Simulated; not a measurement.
# Lattice dynamics of GaN (Fm-3m)

How does GaN (Fm-3m) vibrate, and is this structure a minimum?

Method: DFT LDA, scalar-relativistic, plane waves, PAW; PAW set soft_1.

### Step 1. The structure

Symmetry: Fm-3m, No. 225, cubic system. Conventional cell: a = 4.270 Å, b = 4.270 Å, c = 4.270 Å, α = 90.00°, β = 90.00°, γ = 90.00°. Nearest to Ga lie 6 N at 2.14 Å. Nearest to N lie 6 Ga at 2.14 Å. Farther neighbours and most contacts between anions are not listed.

### Step 2. Rough relaxation

The start is far from rest, so a relaxation with loose tolerances brings it close first.

Contents of input.yaml:

```yaml
crystal:
  lattice:
    - [0.0, 2.135235, 2.135235]
    - [2.135235, 0.0, 2.135235]
    - [2.135235, 2.135235, 0.0]
  atoms:
    - { symbol: Ga, position: [0.0, 0.0, 0.0] }
    - { symbol: "N", position: [0.5, 0.5, 0.5] }
kpoints:
  mp_grid: { grid: [8, 8, 8] }
hamiltonian:
  xc: lda
  pseudopotentials: { kind: paw, paw: { folder: soft_1 }, xc_functional: pbe }
scf:
  occupations: { method: gaussian, width: 0.1 }
output:
  forces: true
  stress: true
  eigenvalues: true
relax:
  adjacent_minimum: "off"
  f_tol: 0.05
  max_steps: 80
  cell: { stress_tol: 0.5 }
```

Command:

```
> dft run input.yaml --threads 4 --pin off --max-ram 10240MiB --backend cpu --events-out ev --progress --plain --runs-dir out
```

Numbers of over 12 decimals in the logs are rounded to 6 here.

Log:

```text
The last accepted step is kept in <dir> (removed where the run ends without a failure and the disk answers)
Engine: dft, aarch64-unknown-linux-gnu
Pseudopotentials: kind: paw
Pseudopotential: Ga, paw, valence charge 13, recommended cutoff 420 eV (normal), soft_1/Ga.paw
Pseudopotential: N, paw, valence charge 5, recommended cutoff 420 eV (normal), soft_1/N.paw
Functional definition: SPW92
[...]
--- Relaxed structure (4 steps of the walk, 4 accepted, 1 SCFs on fresh bases) ---
  F+E_penalty+E_count = -4081.21450233 eV   max|allowed force component| = 1.328e-29 eV/Å   (the final SCF, on the basis selected at the relaxed cell)
  cell:  # Å, volume = 18.2857 Å³
    - [0, 2.091032, 2.091032]
    - [2.091032, 0, 2.091032]
    - [2.091032, 2.091032, 0]
  atoms:
    - { symbol: Ga, position: [0, 0, 0] }
    - { symbol: N, position: [0.500000, 0.500000, 0.500000] }
[key lines of the parts left out:]
SCF converged after 6 iterations
Free energy (F): -4081.214502 eV
Fermi energy:    13.692864 eV
P = ⅓ Tr σ = -0.2077 GPa (-2.077 kbar)
```

The job ended after 1.5 s (4 threads of Arm Neoverse V1, shared host; peak memory 0.28 GiB; 4.4 s of CPU time).

The steps of the relaxation:

| step | energy less that of the first step (eV) | largest force component (eV/Å) | pressure (GPa) | volume (Å³) |
| --- | --- | --- | --- | --- |
| 1 | 0.0000 | 0.0000 | -13.64 | 19.47 |
| 2 | -0.0494 | 0.0000 | -5.07 | 18.68 |
| 3 | -0.0567 | 0.0000 | 0.69 | 18.24 |
| 4 | -0.0567 | 0.0000 | 0.01 | 18.29 |
| 5* | -0.0545 | 0.0000 | -0.21 | 18.29 |

Relaxation steps marked * repeat the geometry before them on a plane-wave basis chosen anew for their cell, so energy and pressure can jump there.

Forces are held to the 48 operations that the run works with; a distortion that breaks them can't arise in this run.

| conventional cell, symmetrised | before | after | change |
| --- | --- | --- | --- |
| a (Å) | 4.270 | 4.182 | -2.1 % |
| b (Å) | 4.270 | 4.182 | -2.1 % |
| c (Å) | 4.270 | 4.182 | -2.1 % |
| volume (Å³/atom) | 9.74 | 9.14 | -6.1 % |

Final coordinates:

```xyz
2
Lattice="0.0000 2.0910 2.0910 2.0910 0.0000 2.0910 2.0910 2.0910 0.0000" Properties=species:S:1:pos:R:3 pbc="T T T"
Ga    0.0000    0.0000    0.0000
N     2.0910    2.0910    2.0910
```

Numbers from this step:

- pressure: -0.2077 GPa
- volume per atom: 9.143 Å³
- gap on the k-mesh: 0.6158 eV
- direct gap on mesh: 3.218 eV

In this step the volume went from 9.74 to 9.14 Å³/atom.

### Step 3. Bringing the structure to rest

The cell and atoms are relaxed, since residual forces and stress would shift the frequencies.

input.yaml, the sections that differ from step 2:

```yaml
crystal:
  lattice:
    - [0.0, 2.0910323435, 2.0910323435]
    - [2.0910323435, 0.0, 2.0910323435]
    - [2.0910323435, 2.0910323435, 0.0]
  atoms:
    - { symbol: Ga, position: [0.0, 0.0, 0.0] }
    - { symbol: "N", position: [0.5, 0.5, 0.5] }
kpoints:
  mp_grid: { grid: [12, 12, 12] }
scf:
  occupations: { method: gaussian, width: 0.02 }
relax:
  adjacent_minimum: "off"
  f_tol: 0.005
  max_steps: 80
  cell: { stress_tol: 0.05 }
# hamiltonian, output: as in step 2
```

Log:

```text
[...]
Crystal: 2 atoms, lattice volume = 18.286 Å³
Basis set: ecut = 420 eV, 339 PW (Γ)
Bands: 13, of which v1, the nominal top of the filled ones, is band 9 counted from 1 (8 counted from 0)
Symmetry: 48 space group operations
[...]
k-points: 72 of 1728
[...]
k-point 71: bands = [... 5 lower, 2.3391, 7.8243, 7.8243, 8.5930, 18.6176, 23.4390, 23.8196, 23.8196]
--- Relaxed structure (3 steps of the walk, 3 accepted, 1 SCFs on fresh bases) ---
[...]
cell:  # Å, volume = 18.2733 Å³
    - [0, 2.090557, 2.090557]
    - [2.090557, 0, 2.090557]
    - [2.090557, 2.090557, 0]
  atoms:
    - { symbol: Ga, position: [0, 0, 0] }
    - { symbol: N, position: [0.5, 0.5, 0.5] }
[key lines of the parts left out:]
SCF converged after 7 iterations
Free energy (F): -4081.216111 eV
Fermi energy:    13.701910 eV
P = ⅓ Tr σ = -0.0027 GPa (-0.027 kbar)
```

The job ended after 2.1 s (4 threads; peak memory 0.29 GiB).

Little changed from the start: no atom moved by 0.005 Å and no cell edge by 0.1 %.

Numbers from this step:

| Property | Result |
| --- | --- |
| pressure | -0.002651 GPa |
| gap on the k-mesh | 0.6005 eV |
| volume per atom | 9.137 Å³ |
| direct gap on mesh | 3.228 eV |

In this step the volume went from 9.14 to 9.14 Å³/atom.

### Step 4. Relaxing to small forces for the phonons

Phonons need a cell at rest on their own settings, so the relaxation is repeated with tight tolerances on forces and stress on the k mesh and occupations of the first response run.

input.yaml, the sections that differ from step 3:

```yaml
crystal:
  lattice:
    - [0.0, 2.0905572122, 2.0905572122]
    - [2.0905572122, 0.0, 2.0905572122]
    - [2.0905572122, 2.0905572122, 0.0]
  atoms:
    - { symbol: Ga, position: [0.0, 0.0, 0.0] }
    - { symbol: "N", position: [0.5, 0.5, 0.5] }
scf:
  occupations: { method: fixed }
relax:
  adjacent_minimum: "off"
  f_tol: 0.001
  max_steps: 60
  cell: { stress_tol: 0.01 }
# kpoints, hamiltonian, output: as in step 3
```

Log:

```text
[...]
Crystal: 2 atoms, lattice volume = 18.273 Å³
Basis set: ecut = 420 eV, 339 PW (Γ)
Bands: 13, of which v1, the nominal top of the filled ones, is band 9 counted from 1 (8 counted from 0)
Symmetry: 48 space group operations
[...]
k-points: 72 of 1728
[...]
k-point 71: bands = [... 5 lower, 2.3391, 7.8243, 7.8243, 8.5930, 18.6176, 23.4390, 23.8196, 23.8196]
--- Relaxed structure (1 steps of the walk, 1 accepted, 1 SCFs on fresh bases) ---
[...]
cell:  # Å, volume = 18.2733 Å³
    - [0.0, 2.0905572122, 2.0905572122]
    - [2.0905572122, 0.0, 2.0905572122]
    - [2.0905572122, 2.0905572122, 0.0]
  atoms:
    - { symbol: Ga, position: [0.0, 0.0, 0.0] }
    - { symbol: N, position: [0.500000, 0.500000, 0.500000] }
[key lines of the parts left out:]
SCF converged after 5 iterations
Free energy (F): -4081.216111 eV
Fermi energy:    13.401178 eV
P = ⅓ Tr σ = -0.0026 GPa (-0.026 kbar)
```

The job ended after 1.3 s (4 threads; peak memory 0.28 GiB).

Little changed from the start: no atom moved by 0.005 Å and no cell edge by 0.1 %.

This step gave:

```yaml
pressure: -0.002648 GPa
```

The forces vanish by symmetry and the pressure is -0.003 GPa, within the tolerances set. The cell now holds 9.14 Å³/atom.

### Step 5. Modes at Γ

The zone centre comes first: it holds the modes that light can see, as far as symmetry allows. The response to a homogeneous field gives the Born charges and the dielectric tensor.

Edit input.yaml of step 4 so:

```diff
@@ -16,9 +16,6 @@
 output:
-  forces: true
-  stress: true
   eigenvalues: true
-relax:
-  adjacent_minimum: "off"
-  f_tol: 0.001
-  max_steps: 60
-  cell: { stress_tol: 0.01 }
+phonons:
+  method: dfpt
+  dielectric: true
+  rigid_motions: translations
```

Log:

```text
[...]
Crystal: 2 atoms, lattice volume = 18.273 Å³
Basis set: ecut = 420 eV, 339 PW (Γ), exchange–correlation on 40×40×40 points (8 copies of the dense FFT grid, shifted against one another)
Bands: 13, of which v1, the nominal top of the filled ones, is band 9 counted from 1 (8 counted from 0)
Symmetry: 48 space group operations
k-points: 163 of 1728 (irreducible under 8 space group operations, time reversal used)
[...]
SCF iter   1: F=—  HF=-4081.682520 eV  |F-HF|=—  |Δ(HF+E_count)|=         —  Δρ=1.15e-1  dr2=1.68e0  ethr=3.10e-3  ⟨swp⟩=4.0  Hψ=9546  notcnv=0  defer=259
[...]
SCF iter   8: F=-4081.216112 eV  HF=-4081.216112 eV  |F-HF|=1.82e-12  |Δ(HF+E_count)|=  2.21e-10  Δρ=3.15e-7  dr2=7.24e-12  ethr=1.00e-12  ⟨swp⟩=5.8  Hψ=13273  notcnv=0
SCF 1 converged in 8 iterations: F = -4081.216112 eV  dr2 = 7.24e-12
[...]
NSCF: frozen V_eff on 163 k-points
[...]
DFPT response loops at Γ: preconditioner auto → none (the input reference at scf.mixing.eps_inf says where Resta's filter doesn't serve); β = 0.50; Broyden in place of MSR1
── the response to a field inside a basis, on 12×12×12 k-points: an SCF that follows is theirs, and a resumed run solves both again ──
Bands: 10, of which v1, the nominal top of the filled ones, is band 9 counted from 1 (8 counted from 0)
k-points: 182 of 1728 (irreducible under 12 space group operations)
[...]
Eigensolver: Dense (182 Hₖ)
SCF iter   1: F=—  HF=-4081.218161 eV  |F-HF|=—  |Δ(HF+E_count)|=         —  Δρ=5.91e-4  dr2=1.18e-5  ethr=1.00e-1
[...]
SCF iter   4: F=-4081.218158 eV  HF=-4081.218158 eV  |F-HF|=7.17e-9  |Δ(HF+E_count)|=   1.21e-6  Δρ=1.61e-5  dr2=1.79e-8  ethr=1.34e-8
SCF 1 converged in 4 iterations: F = -4081.218158 eV  dr2 = 1.79e-8
[...]
SCF converged after 8 iterations
Free energy (F): -4081.216112 eV
[...]
Internal energy: -4081.216112 eV  (E = F + TS)
E sigma→0 (E₀):  -4081.216112 eV
Fermi energy:    13.401178 eV
[...]
--- Band table (eV; the first three rows and the last of 163) ---
  k-point 0: bands = [... 5 lower, -0.6427, 12.8326, 12.8326, 12.8326, 16.0602, 28.1403, 28.1403, 28.1403]
  k-point 1: bands = [... 5 lower, -0.6536, 11.9931, 12.8510, 12.8510, 16.7346, 26.1609, 27.6371, 27.6371]
  k-point 2: bands = [... 5 lower, -0.6548, 10.3544, 12.9061, 12.9061, 17.8227, 24.2469, 26.2324, 26.2324]
  k-point 162: bands = [... 5 lower, 2.3391, 7.8243, 7.8243, 8.5930, 18.6176, 23.4390, 23.8196, 23.8196]
--- Phonons (Γ-DFPT): 2 representative perturbations + reference, on 163 of 1728 k-points (Σ response iterations 7) ---
  k mesh reduced under 8 symmetry operations, with k and −k counted as one. Each operation leaves every solved perturbation unchanged. A smaller set is not considered because the run solves the response to a homogeneous field
  ASR residual: 2.791e-4 → 0.000e0 eV/Å²; symmetrization residual: 3.431e-7 eV/Å²
  ASR residual per site (eV/Å²): 2.79e-4 7.18e-5
  Γ frequencies (cm⁻¹): 0.00 0.00 0.00 257.21 257.21 257.21
  ε∞ (high-frequency dielectric tensor):
        7.917416    -0.000000     0.000000
       -0.000000     7.917416    -0.000000
        0.000000    -0.000000     7.917416
  ε⁰ (static dielectric tensor: ions relaxed, cell fixed):
       51.772309    -0.000000    -0.000000
       -0.000000    51.772309     0.000000
       -0.000000     0.000000    51.772309
  ε⁰ − ε∞ (ionic part):
       43.854892    -0.000000    -0.000000
       -0.000000    43.854892     0.000000
       -0.000000     0.000000    43.854892
  softest optical mode at Γ: 257.21 cm⁻¹; the repairs (sum rule, projections) moved no ω² at Γ by more than (1.20 cm⁻¹)²
  Born effective charges Z* (e; rows j = field, columns β = displacement):
    site 0:
         3.54496   -0.00000   -0.00000
        -0.00000    3.54496    0.00000
        -0.00000    0.00000    3.54496
    site 1:
        -3.54496    0.00000    0.00000
         0.00000   -3.54496   -0.00000
         0.00000   -0.00000   -3.54496
  Z* charge neutrality: 4.795e-4 e pre-enforcement
  solved inside a basis spanned on kpoints, on 12×12×12 k-points, its susceptibility summed on 16×16×16: ε∞ is read to err by 2.1e-2, Z* by 1.4e-2 e (field_mesh: kpoints solves on kpoints); Z* is corrected for what the basis lacks
  optical modes at Γ without the LO–TO term, one row a degenerate level:
      ω (cm⁻¹)  modes    IR ((D/Å)²/amu)
        257.21      3            74.5704
  optical modes at Γ + LO–TO along q̂ = [1.0000, 0.0000, 0.0000]:
      ω (cm⁻¹)  modes    IR ((D/Å)²/amu)
        257.21      2            49.7136
        657.72      1            24.8568
  optical modes at Γ + LO–TO along q̂ = [0.0000, 1.0000, 0.0000]:
      ω (cm⁻¹)  modes    IR ((D/Å)²/amu)
        257.21      2            49.7136
        657.72      1            24.8568
  optical modes at Γ + LO–TO along q̂ = [0.0000, 0.0000, 1.0000]:
      ω (cm⁻¹)  modes    IR ((D/Å)²/amu)
        257.21      2            49.7136
        657.72      1            24.8568
```

Wall time 20 s (4 threads); peak memory 0.57 GiB; 61 s of CPU time.

This step gave:

```yaml
sum_rule_residual_before_enforcement: 2.79e-4 eV/Å²
miss_of_the_charge_sum_rule: 4.80e-4 e
estimated_error_of_the_dielectric_tensor: 0.02110
estimated_error_of_the_born_charges: 0.01378 e
point_group: m-3m
highest_optical_mode_at_the_zone_centre_no_lo_to_term: 257.2 cm⁻¹
lowest_optical_zone_centre_mode: 257.2 cm⁻¹
mean_high_frequency_dielectric_constant: 7.917
largest_born_charge_third_of_the_trace: 3.545 e
mean_static_dielectric_constant: 51.77
top_of_the_zone_centre_spectrum_with_the_field: 657.7 cm⁻¹
```

Without the LO-TO term. Patterns of degenerate modes are one choice out of their space. Modes at Γ, with each element's share of the kinetic energy:

| mode | frequency (cm⁻¹) | symmetry | Ga % | N % |
| --- | --- | --- | --- | --- |
| 1 | 0.0 | acoustic | 83 | 17 |
| 2 | 0.0 | acoustic | 83 | 17 |
| 3 | 0.0 | acoustic | 83 | 17 |
| 4 | 257.2 | T1u | 17 | 83 |
| 5 | 257.2 | T1u | 17 | 83 |
| 6 | 257.2 | T1u | 17 | 83 |

Displacements in mode 4 (257.2 cm⁻¹), the largest set to 1:
```
Ga1  0.00  0.00 -0.20
N2   0.00  0.00  1.00
```

Optical modes at the zone centre, without and with the macroscopic field of the longitudinal modes; each column is sorted by frequency, so a row need not hold one and the same mode. Modes with and without the field, by row:

| rank among optical modes | no field (cm⁻¹) | q along (1, 0, 0) (cm⁻¹) |
| --- | --- | --- |
| 1 | 257.2 | 257.2 |
| 2 | 257.2 | 257.2 |
| 3 | 257.2 | 657.7 |

Born charge (rows field, columns displacement) (e), principal values of the symmetric part by kind of site:

| atom | atoms with these values | low | middle | high | mean |
| --- | --- | --- | --- | --- | --- |
| Ga1 | 1 | 3.54 | 3.54 | 3.54 | 3.54 |
| N2 | 1 | -3.54 | -3.54 | -3.54 | -3.54 |

In full for N2:

```
-3.54  0.00  0.00
 0.00 -3.54  0.00
 0.00  0.00 -3.54
```

High-frequency dielectric tensor:

```
7.92 0.00 0.00
0.00 7.92 0.00
0.00 0.00 7.92
```

Static dielectric tensor (ions relaxed, fixed cell):

```
51.77  0.00  0.00
 0.00 51.77  0.00
 0.00  0.00 51.77
```

Transverse modes. Lines of the infrared spectrum (strongest = 100):

| position (cm⁻¹) | label | relative intensity |
| --- | --- | --- |
| 257 | T1u | 100 |

Before it was imposed, the acoustic sum rule was missed by 2.8e-4 eV/Å² and the charge sum rule by 4.8e-4 e. Small misses are needed for a sound result but don't prove that mesh and cutoff are converged. The lowest optical mode is real, 257 cm⁻¹.

(Continued in part 2 of 3.)

[Logs are printed without paths, hosts, clocks, repeated set-up lines and the standing remarks that a program may print on its own settings, such as how far it seeks lower states.]

[Hosts, paths, dates, database ids (printed as entryN), source tags and the programs' standing remarks are cut or masked in the printed files.]
